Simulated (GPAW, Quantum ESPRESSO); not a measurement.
# Core-hole calculation of the O K edge in TiBrO (Pmmn), part 4 of 4

Do two independent programs agree on the O K edge of TiBrO (Pmmn)? The same cell and functional are run with XSpectra and with GPAW.

Quantum ESPRESSO 7.5 and GPAW 26.7.0; core-hole supercells, plane-wave PAW LDA.

So far. Step 8 (Spectrum with XCH, O atom 5 (Quantum ESPRESSO)): The total-energy difference is 535.00 eV. One term is added: -8.83 eV, since the hole is spin-paired here and a spin-polarised one costs that much less in the free atom (computed apart). The photon energy is then 526.17 eV. The functional leaves an error in such absolute values: in the free atom LDA prices this hole 4.1 eV below PBE (computed apart), and PBE is itself good to a few eV.

## (12) Spectrum with XCH, O atom 5 (GPAW)

Level of this step: X-ray absorption from dipole matrix elements to empty bands, plane-wave PAW LDA (GPAW).

The holes are 5.1 Å apart. The excited electron is kept in the cell, where it fills the lowest empty states and screens the hole. After the field has converged, empty bands are computed with the density fixed and the dipole matrix elements are summed.

xas.py reads:

```python
import numpy as np
from ase import Atoms
from ase.parallel import parprint, paropen
from gpaw import GPAW, PW, FermiDirac, Mixer, MixerDif, setup_paths
from gpaw.test import gen
setup_paths.insert(0, '.')
gen('O', name='fch1s', xcname='LDA', corehole=(1, 0, 1), write_xml=True)
from gpaw.mpi import world
world.barrier()

atoms = Atoms('Br4Ti4O4',
    cell=[[-3.487, 3.787, 0],
     [-3.487, -3.787, 0],
     [3.487, 0, 8.529]],
    scaled_positions=[[0.336, 0.336, 0.672],
     [0.836, 0.836, 0.672],
     [0.164, 0.664, 0.328],
     [0.664, 0.164, 0.328],
     [0.1946, 0.1946, 0.8892],
     [0.6946, 0.6946, 0.8892],
     [0.3054, 0.8054, 0.1108],
     [0.8054, 0.3054, 0.1108],
     [0.0275, 0.0275, 0.055],
     [0.5275, 0.5275, 0.055],
     [0.4725, 0.9725, 0.945],
     [0.9725, 0.4725, 0.945]],
    pbc=True)
atoms.calc = calc = GPAW(legacy_gpaw=True, mode=PW(500), xc='LDA', setups={8: 'fch1s'},
    kpts={'size': (4, 4, 4), 'gamma': True}, occupations=FermiDirac(0.1),
    charge=-1, mixer=Mixer(0.1, 5, 50), maxiter=150,
    convergence={'density': 0.0001}, txt='scf.txt')
energy = atoms.get_potential_energy() + calc.get_reference_energy()
ef = calc.get_fermi_level()
out = dict(energy=energy, fermi=ef, forces=atoms.get_forces().tolist())
parprint(f'all-electron energy {energy:.4f} eV, Fermi level {ef:.4f} eV')
ev = np.array([[calc.get_eigenvalues(k, s) for k in range(len(calc.get_ibz_k_points()))] for s in range(calc.get_number_of_spins())])
out['homo'], out['lumo'], out['counts'] = ev[ev < ef].max(), ev[ev > ef].min(), sorted(set((ev < ef).sum((0, 2)).tolist()))
out['filled'] = (ev[:, 0] < ef).sum(1).tolist()

from ase.units import Ha
from gpaw.xas import dipole_matrix_elements
nb = int(calc.get_number_of_electrons() / 2) + 157
top, nb = nb, nb + 8 + nb // 12
nscf = calc.fixed_density(kpts={'size': (4, 4, 4), 'gamma': True}, nbands=nb,
    convergence={'bands': top, 'eigenstates': 1e-5}, maxiter=60, txt='nscf.txt')
cell = atoms.cell.array
ops = [cell.T @ U.T @ np.linalg.inv(cell.T) for U in nscf.wfs.kd.symmetry.op_scc]
E = np.arange(-6, 34, 0.1)
fwhm = np.interp(E, [4, 25], [0.9, 3.5])
Y, X, zero, highest = 0, 0, 1e9, 1e9
for spin in range(nscf.get_number_of_spins()):
    wfs = nscf.wfs
    A = dipole_matrix_elements(wfs.setups[8])
    eps = np.zeros((wfs.kd.nibzkpts, nb))
    d = np.zeros((3, A.shape[1], wfs.kd.nibzkpts, nb), complex)
    for kpt in wfs.kpt_u:
        if kpt.s == spin and 8 in kpt.P_ani:
            eps[kpt.k] = kpt.eps_n * Ha
            d[:, :, kpt.k] = (kpt.weight * wfs.nspins / 2) ** 0.5 * np.inner(A, kpt.P_ani[8])
    world.sum(eps)
    world.sum(d)
    T = np.einsum('amkn,bmkn->abkn', d, d.conj()).real
    T = sum(np.einsum('ai,ijkn,bj->abkn', R, T, R) for R in ops) / len(ops)
    empty = eps > ef
    zero, highest = min(zero, eps[empty].min()), min(highest, eps[:, top - 1].min())
    lines = [(eps, T, empty)] if spin == 0 else lines + [(eps, T, empty)]
for eps, T, empty in lines:
    f = np.einsum('aakn->akn', T).reshape(3, -1)
    x = eps.ravel() - zero
    w = np.interp(x, E, fwhm) / 2.35482
    g = np.exp(-0.5 * ((E[:, None] - x) / w) ** 2) / (w * (2 * np.pi) ** 0.5)
    Y = Y + (f * empty.ravel()) @ g.T
    X = X + (f * ~empty.ravel()) @ g.T
out.update(E=E.round(2).tolist(), xas=Y.tolist(), xes=X.tolist(), zero=zero, valid=highest - zero, nk=len(eps), nb=nb)
for i in range(0, len(E), 10):
    parprint(f'{E[i]:7.2f}', *(f'{v:10.3e}' for v in Y[:, i]))
import json
with paropen('out.json', 'w') as f:
    json.dump(out, f)
```

Launch:

```console
$ OMP_NUM_THREADS=1 mpirun -n 4 gpaw python xas.py
```

Numbers of over 12 decimals in the logs are rounded to 6 here.

The log of the run:

```text
Input parameters:
  charge: -1
  convergence: {density: 0.0001}
  kpts: {gamma: True,
         size: (4, 4, 4)}
  maxiter: 150
  mixer: {backend: pulay,
          beta: 0.1,
          method: separate,
          nmaxold: 5,
          weight: 50}
  mode: {ecut: 500.0,
         name: pw}
  occupations: {fixmagmom: False,
                name: fermi-dirac,
                width: 0.1}
  setups: {8: fch1s}

Initialize ...

[... PAW data sets ...]

Reference energy: -383506.939339  # eV

Spin-paired calculation

[... convergence settings ...]
Symmetries present (total): 4
  [... symmetry matrices ...]

64 k-points: 4 x 4 x 4 Monkhorst-Pack grid + [1/8,1/8,1/8]
18 k-points in the irreducible part of the Brillouin zone
       k-points in crystal coordinates                weights
   0:     0.00000000    0.00000000    0.00000000          1/64
   1:     0.00000000    0.00000000    0.25000000          2/64
   2:     0.00000000    0.00000000    0.50000000          1/64
   3:     0.25000000   -0.25000000    0.00000000          2/64
   4:     0.25000000   -0.25000000    0.25000000          4/64
   5:     0.25000000   -0.25000000    0.50000000          2/64
   6:     0.25000000    0.00000000    0.00000000          8/64
   7:     0.25000000    0.00000000    0.50000000          8/64
   8:     0.25000000    0.25000000   -0.25000000          2/64
   9:     0.25000000    0.25000000    0.25000000          2/64
          ...
  17:     0.50000000    0.50000000    0.50000000          1/64

Wave functions: Plane wave expansion
  Cutoff energy: 500.000 eV
  Number of coefficients (min, max): 5701, 5740
  Pulay-stress correction: 0.000000 eV/Ang^3 (de/decut=0.000000)
  Using FFTW library
  Wavefunction extrapolation:
    Improved wavefunction reuse through dual PAW basis

Occupation numbers: Fermi-Dirac:
  width: 0.1000  # eV

Eigensolver
   Davidson(niter=2)

Densities:
  Coarse grid: 48*48*48 grid
  Fine grid: 96*96*96 grid
  Total Charge: 0.000000

Density mixing:
  Method: separate
  Backend: pulay
  Linear mixing parameter: 0.1
  old densities: 5
  Width of damping distribution: 1.1
  Damping of long wavelength oscillations: 50

[... Hamiltonian set-up ...]
Number of atoms: 12
Number of atomic orbitals: 84
Number of bands in calculation: 65
Number of valence electrons: 101
Bands to converge: occupied

... initialized

Initializing position-dependent things.

Density initialized from atomic densities
Creating initial wave functions:
  65 bands from LCAO basis set

              O
             Ti       Ti
            O

        Br       Br

              Br

          TiBr

        O        O
       Ti

Atomic positions and initial magnetic moments

Positions:
   0 Br     0.000000   -0.000000    5.731488    ( 0.0000,  0.0000,  0.0000)
   1 Br    -3.487000   -0.000000    5.731488    ( 0.0000,  0.0000,  0.0000)
   2 Br    -1.743500   -1.893500    2.797512    ( 0.0000,  0.0000,  0.0000)
   3 Br    -1.743500    1.893500    2.797512    ( 0.0000,  0.0000,  0.0000)
   4 Ti     1.743500    0.000000    7.583987    ( 0.0000,  0.0000,  0.0000)
   5 Ti    -1.743500   -0.000000    7.583987    ( 0.0000,  0.0000,  0.0000)
   6 Ti    -3.487000   -1.893500    0.945013    ( 0.0000,  0.0000,  0.0000)
   7 Ti    -3.487000    1.893500    0.945013    ( 0.0000,  0.0000,  0.0000)
   8 O     -0.000000    0.000000    0.469095    ( 0.0000,  0.0000,  0.0000)
   9 O     -3.487000   -0.000000    0.469095    ( 0.0000,  0.0000,  0.0000)
  10 O     -1.743500   -1.893500    8.059905    ( 0.0000,  0.0000,  0.0000)
  11 O     -1.743500    1.893500    8.059905    ( 0.0000,  0.0000,  0.0000)

Unit cell:
           periodic     x           y           z      points  spacing
  1. axis:    yes   -3.487000    3.787000    0.000000    48     0.1024
  2. axis:    yes   -3.487000   -3.787000    0.000000    48     0.1024
[...]
iter:  10  -101.162130   -3.12  -2.42
iter:  11  -101.160372c  -3.66  -2.65
iter:  12  -101.159391c  -3.60  -2.78
iter:  13  -101.159178c  -4.27  -3.00
iter:  14  -101.159283c  -4.45  -3.10
iter:  15  -101.159004c  -4.83  -3.31
iter:  16  -101.158878c  -4.84  -3.35
iter:  17  -101.158846c  -5.42  -3.67
iter:  18  -101.158904c  -5.45  -3.73
iter:  19  -101.158876c  -5.82  -4.14c
iter:  20  -101.158881c  -6.08  -4.44c
iter:  21  -101.158872c  -6.32  -4.55c
iter:  22  -101.158882c  -6.59  -4.60c
iter:  23  -101.158879c  -6.88  -4.80c
iter:  24  -101.158881c  -7.11  -4.98c
iter:  25  -101.158883c  -7.27  -5.14c
iter:  26  -101.158882c  -7.47c -5.44c

Converged after 26 iterations.

Dipole moment: (0.459838, -0.000000, -0.026551) |e|*Ang

Energy contributions relative to reference atoms: (reference = -383506.939339)

Kinetic:        +93.326214
Potential:     -103.031013
External:        +0.000000
XC:             -90.943380
Entropy (-ST):   -0.418652
Local:           -0.301377
SIC:             +0.000000
--------------------------
Free energy:   -101.368208
Extrapolated:  -101.158882

Showing only first 2 kpts
 Kpt  Band  Eigenvalues  Occupancy
  0    48      4.94473    1.99643
  0    49      5.10435    1.98252
  0    50      5.51969    1.28102
  0    51      5.65546    0.62859

  1    48      4.94628    1.99638
  1    49      5.10439    1.98251
  1    50      5.51535    1.30086
[...]
Fermi level: 5.57744

No gap
No difference between direct/indirect transitions

Forces in eV/Ang:
  0 Br    0.00000    0.00000    0.41424
  1 Br    0.00000    0.00000    0.36080
  2 Br   -0.00000    0.00000   -0.32523
  3 Br   -0.00000    0.00000   -0.32523
  4 Ti   -1.12252    0.00000    0.03204
  5 Ti    1.12252    0.00000    0.03204
  6 Ti    0.00000    2.78348   -0.63283
  7 Ti    0.00000   -2.78348   -0.63283
  8 O     0.00000    0.00000    0.21320
  9 O     0.00000    0.00000    0.17744
 10 O     0.00000    0.00000    0.34414
 11 O     0.00000    0.00000    0.34414
Scalar-relativistic atomic LDA calculation for O (Oxygen, Z=8)
Core hole in 1s state (1s occupation: 1.0)
300 radial gridpoints.
|------------------------------------------------|
|------------------------------------------------|
[... the atom generator's iteration count ...]

Energy contributions:
-------------------------
Kinetic:      +54.046737
XC:            -5.876031
Potential:   -102.458324
-------------------------
Total:        -54.287618

state      eigenvalue         ekin         rmax
-----------------------------------------------
1s^1.0 :   -21.731873    30.611423        0.127
2s^2.0 :    -1.594915     4.066245        0.801
2p^4.0 :    -1.067100     3.825706        0.682
-----------------------------------------------
(units: Bohr and Hartree)

Generating PAW setup
Kinetic energy of the core from tauc = 30.636371
Cutoffs:
rc(s)=1.300
rc(p)=1.130
rc(d)=1.170
rc(vbar)=1.300
rc(comp)=1.260
rc(nct)=1.300

Kinetic energy of the core states: 30.611423
Charge: 1.0
Core electrons: 1.0
Valence electrons: 6.0
Pseudo-core charge: 0.000198
Shape function alpha=6.299
Pseudo-electron charge 5.280306
state    eigenvalue         norm
--------------------------------
2s(2) :    -1.594915     1.065643
*s    :    -0.594915
2p(4) :    -1.067100     0.787205
*p    :    -0.067100
*d    :     0.000000
--------------------------------

Diagonalizing with gridspacing h=0.050

state   all-electron     PAW
-------------------------------
2s:      -1.594915    -1.596334
2p:      -1.067100    -1.073375
*d:                   -0.060686
*f:                   -0.013559
-------------------------------
<dir> UserWarning: Initial realspace grid (27,27,48) inconsistent with symmetries.
  warnings.warn(
<dir> UserWarning: Using symmetrized grid: (48,48,48).

  warnings.warn('Using symmetrized grid: ({},{},{}).\n'.format(*N_c))
<dir> UserWarning: Initial realspace grid (27,27,48) inconsistent with symmetries.
  warnings.warn(
<dir> UserWarning: Initial realspace grid (27,27,48) inconsistent with symmetries.
  warnings.warn(
<dir> UserWarning: Initial realspace grid (27,27,48) inconsistent with symmetries.
  warnings.warn(
<dir> UserWarning: Using symmetrized grid: (48,48,48).

  warnings.warn('Using symmetrized grid: ({},{},{}).\n'.format(*N_c))
<dir> UserWarning: Using symmetrized grid: (48,48,48).

  warnings.warn('Using symmetrized grid: ({},{},{}).\n'.format(*N_c))
<dir> UserWarning: Using symmetrized grid: (48,48,48).

  warnings.warn('Using symmetrized grid: ({},{},{}).\n'.format(*N_c))
all-electron energy -383608.0982 eV, Fermi level 5.5774 eV
[...]
31.00  4.200e-05  6.532e-05  5.929e-05
  32.00  4.277e-05  7.036e-05  5.591e-05
  33.00  4.913e-05  7.622e-05  5.404e-05
```

The O K spectrum, O atom 5, excited-electron core hole (neutral cell) (energy from the lowest empty level; intensity scaled to a mean of 1 over the first 20 eV; polarised curves are means over the symmetry-equivalent atoms):

```
E (eV)  isotropic  ε ∥ x  ε ∥ y  ε ∥ z
 -2.00       0.00   0.00   0.00   0.00
 -1.25       0.00   0.00   0.00   0.00
 -0.50       0.26   0.39   0.14   0.26
  0.25       1.58   2.12   0.87   1.76
  1.00       1.41   1.96   0.94   1.33
  1.75       1.57   2.40   0.79   1.51
  2.50       1.90   1.43   2.36   1.92
  3.25       0.52   0.46   0.60   0.52
  4.00       0.24   0.17   0.21   0.35
  4.75       0.69   0.60   0.69   0.79
  5.50       1.02   0.71   1.33   1.02
  6.25       0.98   0.69   1.32   0.92
  7.00       1.07   1.01   1.25   0.95
  7.75       1.32   1.10   1.58   1.29
  8.50       1.36   0.89   1.82   1.38
  9.25       1.27   0.82   1.80   1.20
 10.00       1.22   1.09   1.72   0.84
 10.75       1.19   1.46   1.51   0.59
 11.50       1.11   1.53   1.30   0.51
 12.25       0.90   1.15   1.03   0.51
 13.00       0.67   0.70   0.78   0.53
 13.75       0.61   0.52   0.72   0.59
 14.50       0.65   0.55   0.76   0.65
 15.25       0.70   0.63   0.77   0.69
 16.00       0.76   0.71   0.78   0.80
 16.75       0.86   0.81   0.78   0.98
 17.50       0.93   0.93   0.73   1.13
 18.25       0.91   0.97   0.62   1.15
 19.00       0.83   0.92   0.52   1.04
 19.75       0.73   0.83   0.46   0.89
 20.50       0.66   0.76   0.44   0.78
 21.25       0.64   0.73   0.43   0.76
 22.00       0.65   0.73   0.42   0.79
 22.75       0.67   0.74   0.42   0.84
 23.50       0.68   0.75   0.43   0.86
 24.25       0.69   0.76   0.44   0.86
 25.00       0.70   0.78   0.46   0.84
 25.75       0.71   0.82   0.49   0.82
 26.50       0.74   0.87   0.53   0.82
 27.25       0.78   0.91   0.60   0.82
 28.00       0.81   0.92   0.68   0.84
 28.75       0.85   0.88   0.78   0.88
 29.50       0.87   0.80   0.88   0.93
 30.25       0.88   0.72   0.96   0.95
 31.00       0.88   0.66   1.03   0.94
 31.75       0.88   0.66   1.09   0.90
```

Main maxima below 24 eV (height): 0.5 eV (1.74), 2.4 eV (1.91), 5.6 eV (1.02), 8.3 eV (1.37) and 17.7 eV (0.93). 

The total-energy difference is 535.21 eV. With the free-atom term of -8.83 eV for this edge, the photon energy is 526.38 eV.

## (13) The two programs side by side

The line shapes differ (Lorentzian half width 0.4 eV up to 4 eV, rising linearly to 1.75 eV at 25 eV (not a setting of the program: the run's 0.4 eV curve was folded afterwards with a further Lorentzian above 4 eV), against Gaussian full width 0.9 eV up to 4 eV, rising linearly to 3.5 eV at 25 eV), so both get a further Gaussian of 1.5 eV full width before they are compared; the Lorentzian tails remain.

| E (eV) | XSpectra | GPAW |
| --- | --- | --- |
| -2.00 | 0.13 | 0.01 |
| -1.25 | 0.25 | 0.11 |
| -0.50 | 0.60 | 0.54 |
| 0.25 | 1.11 | 1.18 |
| 1.00 | 1.40 | 1.49 |
| 1.75 | 1.49 | 1.56 |
| 2.50 | 1.37 | 1.41 |
| 3.25 | 0.96 | 0.83 |
| 4.00 | 0.73 | 0.49 |
| 4.75 | 0.84 | 0.67 |
| 5.50 | 0.99 | 0.92 |
| 6.25 | 1.07 | 1.01 |
| 7.00 | 1.15 | 1.11 |
| 7.75 | 1.24 | 1.26 |
| 8.50 | 1.27 | 1.32 |
| 9.25 | 1.23 | 1.28 |
| 10.00 | 1.17 | 1.22 |
| 10.75 | 1.11 | 1.17 |
| 11.50 | 1.03 | 1.07 |
| 12.25 | 0.91 | 0.90 |
| 13.00 | 0.79 | 0.72 |
| 13.75 | 0.73 | 0.65 |
| 14.50 | 0.72 | 0.66 |
| 15.25 | 0.73 | 0.71 |
| 16.00 | 0.76 | 0.77 |
| 16.75 | 0.79 | 0.85 |
| 17.50 | 0.81 | 0.90 |
| 18.25 | 0.80 | 0.89 |
| 19.00 | 0.75 | 0.82 |
| 19.75 | 0.70 | 0.74 |
| 20.50 | 0.66 | 0.68 |
| 21.25 | 0.64 | 0.65 |
| 22.00 | 0.63 | 0.65 |
| 22.75 | 0.63 | 0.67 |
| 23.50 | 0.63 | 0.68 |
| 24.25 | 0.63 | 0.69 |
| 25.00 | 0.63 | 0.70 |
| 25.75 | 0.64 | 0.72 |
| 26.50 | 0.65 | 0.74 |
| 27.25 | 0.67 | 0.78 |
| 28.00 | 0.68 | 0.81 |
| 28.75 | 0.70 | 0.84 |
| 29.50 | 0.71 | 0.86 |
| 30.25 | 0.72 | 0.87 |
| 31.00 | 0.72 | 0.88 |
| 31.75 | 0.72 | 0.89 |

|  | XSpectra | GPAW |
| --- | --- | --- |
| k mesh of the spectrum | 6×6×6 | 4×4×4 |
| cutoff (eV) | 707 | 500 |
| highest intensity below 16 eV after the common broadening, eV (height) | 1.9 (1.50) | 1.9 (1.57) |
| zero, corrected photon energy (eV) | 526.2 | 526.4 |
| core time, hole field and spectrum | 53 min | – |

## (14) What the core hole does

XSpectra's curves. Both curves are counted from their own zero, so only the shift of weight within the empty states shows.

```csv
E (eV),no hole,XCH
-2.0,0.09,0.09
-1.0,0.20,0.20
0.0,0.96,0.99
1.0,1.53,1.30
2.0,1.76,1.47
3.0,1.87,0.99
4.0,0.52,0.49
5.0,0.68,0.90
6.0,0.85,1.03
7.0,0.87,1.06
8.0,1.07,1.30
9.0,1.26,1.32
10.0,1.16,1.20
11.0,1.10,1.14
12.0,1.29,1.06
13.0,0.85,0.61
14.0,0.69,0.70
15.0,0.67,0.70
16.0,0.66,0.75
17.0,0.71,0.87
18.0,0.87,1.00
19.0,0.81,0.76
20.0,0.70,0.69
21.0,0.57,0.58
22.0,0.54,0.62
23.0,0.57,0.68
24.0,0.60,0.64
25.0,0.54,0.66
26.0,0.58,0.69
27.0,0.53,0.64
28.0,0.58,0.76
29.0,0.64,0.76
30.0,0.61,0.78
31.0,0.69,0.79
32.0,0.58,0.69
```

With each curve scaled to its own mean, the area from −2 to 6 eV with the hole is 7.1 against 7.8, and the centre of weight from −1 to 20 eV moves by +0.3 eV (first and strongest maxima below 20 eV: 0.8 eV (1.60), 2.7 eV (2.23) and 12.0 eV (1.29) without the hole, 0.5 eV (1.51), 1.6 eV (1.54) and 2.4 eV (1.70) with it): the near-edge weight falls against the higher-lying part.

## (15) Summary of results

| Property | Result |
| --- | --- |
| absorber and edge | O K, atom 5 of the ground-state input (counted from 1) |
| surroundings | 2 Ti at 1.95 Å and 2 Ti at 2.24 Å (4-fold, site symmetry mm2) |
| highest intensity below 16 eV (XSpectra, narrow line) | 2.4 eV above the zero, height 1.70 |
| photon energy of the zero, with the added terms | 526.2 eV (raw 535.0 eV; LDA puts this hole about 4 eV below PBE, itself good to a few eV) |

What this shows: The two programs agree closely: 9 % r.m.s. remains over the first 14 eV after a relative shift of 0.0 eV, and their photon-energy zeros differ by 0.2 eV. In XSpectra the O K edge of atom 5, with 2 Ti at 1.95 Å and 2 Ti at 2.24 Å (4-fold, site symmetry mm2), has its highest intensity of the first 16 eV at 2.4 eV above the zero, near 529 eV in photon energy (LDA puts this hole about 4 eV below PBE, itself good to a few eV), 1.7 times the mean level of the first 20 eV (Lorentzian half width 0.4 eV). In XSpectra: With each curve scaled to its own mean, the area from −2 to 6 eV with the hole is 7.1 against 7.8, and the centre of weight from −1 to 20 eV moves by +0.3 eV (first and strongest maxima below 20 eV: 0.8 eV (1.60), 2.7 eV (2.23) and 12.0 eV (1.29) without the hole, 0.5 eV (1.51), 1.6 eV (1.54) and 2.4 eV (1.70) with it): the near-edge weight falls against the higher-lying part. In XSpectra, at the O K edge of atom 5 polarisation matters most near 1.6 eV, where the curves differ by 1.5 on this scale. 3 further runs of this session are left out of this account as redundant. The unit cell's mesh shows no gap over 0.35 eV. That is right for a metallic compound; for a small-gap or correlated insulator it would be the fault of the functional or of the assumed magnetic order, and the hole would be screened too well. The holes are only 5.1 Å apart, so the shape is probably not converged with cell size; no larger cell was run here. The structure is a published determination, not relaxed.

[Banner, clock and machine lines of the logs are left out without a mark of their own.]

[Logs are printed without paths, hosts, clocks, repeated set-up lines and the standing remarks that a program may print on its own settings, such as how far it seeks lower states.]

[Hosts, paths, dates, database ids (printed as entryN), source tags and the programs' standing remarks are cut or masked in the printed files.]

[Lists of maxima count a maximum above −3 eV only where it reaches 4 % of the highest in the window and stands out from its surroundings by 2 % of it (1.5 % where it reaches 55 %); shoulders and weaker maxima are passed over, and of the rest the first, up to two pre-edge ones and the few strongest are named.]
